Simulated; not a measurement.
The crystal is WO3 (P4/nmm).

The database entry behind the starting cell lists a temperature of 1200 K, so it need not match the best structure at ambient conditions.

The structure is tetragonal, space group P4/nmm (No. 129). Conventional cell: a = 5.303 Å, b = 5.303 Å, c = 3.935 Å, α = 90.00°, β = 90.00°, γ = 90.00°. Nearest to W lie 6 O at 1.73 to 2.21 Å. Nearest to O lie 2 W at 1.89 Å. Nearest to O lie 2 W at 1.73 to 2.21 Å. Farther neighbours and most contacts between anions are not listed.

```cif
data_structure
_symmetry_space_group_name_H-M 'P 1'
_symmetry_Int_Tables_number 1
_cell_length_a 5.3031
_cell_length_b 5.3031
_cell_length_c 3.9348
_cell_angle_alpha 90.000
_cell_angle_beta 90.000
_cell_angle_gamma 90.000
_cell_volume 110.66
loop_
_atom_site_label
_atom_site_type_symbol
_atom_site_fract_x
_atom_site_fract_y
_atom_site_fract_z
_atom_site_occupancy
W1 W 0.50000 0.00000 0.93360 1
W2 W 0.00000 0.50000 0.06640 1
O3 O 0.25000 0.75000 0.00000 1
O4 O 0.75000 0.75000 0.00000 1
O5 O 0.75000 0.25000 0.00000 1
O6 O 0.25000 0.25000 0.00000 1
O7 O 0.50000 0.00000 0.49400 1
O8 O 0.00000 0.50000 0.50600 1
```

The cell and positions come from the Crystallography Open Database and are kept as given unless a step says otherwise. Spin-orbit coupling is left out unless a run names it. PAW set soft_2, made with PBE.

Gaps computed with an electronic-structure code without a self-energy: LDA 0.52 eV, HSE06 1.75 eV and PBE0 2.48 eV. The mean ε∞ by LDA perturbation theory is 6.69.

Question: What gap should G0W0 on LDA give (4×4×4 mesh, 993 empty bands, screening to 250 eV, default PAW files)?

About 1.57 eV: on its mesh the run moves the gap from 0.52 eV by +1.05 eV. Among the scalar-relativistic levels given, HSE06 is nearest (+0.18 eV). One-shot corrections scale roughly with one over ε∞, here 0.15. Bands and cutoff are finite, so the gap is not at the basis limit. The miss can reach some tenths of an eV and take either sign; the mesh is an error of its own. The 4×4×4 mesh is coarse for this cell (its supercell is 16 Å along the shortest edge). The RPA ε∞ on it, from the LDA start, is 4.64 and 9.22; such meshes misread the long-range screening, most where the gap is narrow. The many-body steps are scalar-relativistic: spin-orbit coupling is not in them.

Wall times in the study that this comes from, which may hold more runs than are used here (WO3, 8 atoms, cutoff 420 eV), all on 1 × NVIDIA H100 80GB HBM3 (shared by up to 3 runs) with 3 threads of AMD EPYC 7R13 (Zen 3), shared host:

| run | level | k-mesh | empty bands | screening cutoff | frequencies | wall time |
| --- | --- | --- | --- | --- | --- | --- |
| SCF and bands | LDA | 4×4×6 | – | – | – | 5.8 s |
| G0W0 | LDA | 4×4×4 | 993 | 250 eV | contour deformation | 86 s |
| SCF and bands | HSE06 | 4×4×4 | – | – | – | 22 s |
| dielectric response | LDA | 4×4×6 | – | – | – | 65 s |
| SCF and bands | PBE0 | 4×4×4 | – | – | – | 30 s |

[Paths, hosts, dates, memory and timing lines, banners, echoed tables and standing remarks are left out of the program output.]

[Logs are printed without paths, hosts, clocks, repeated set-up lines and the standing remarks that a program may print on its own settings, such as how far it seeks lower states.]

[Runs of the session that timed out or met a known fault of the program may be left out.]

[Cells called generated may have been cut or substituted from an entry of the Crystallography Open Database or the Materials Project.]

[Hosts, paths, dates, database ids (printed as entryN), source tags and the programs' standing remarks are cut or masked in the printed files.]
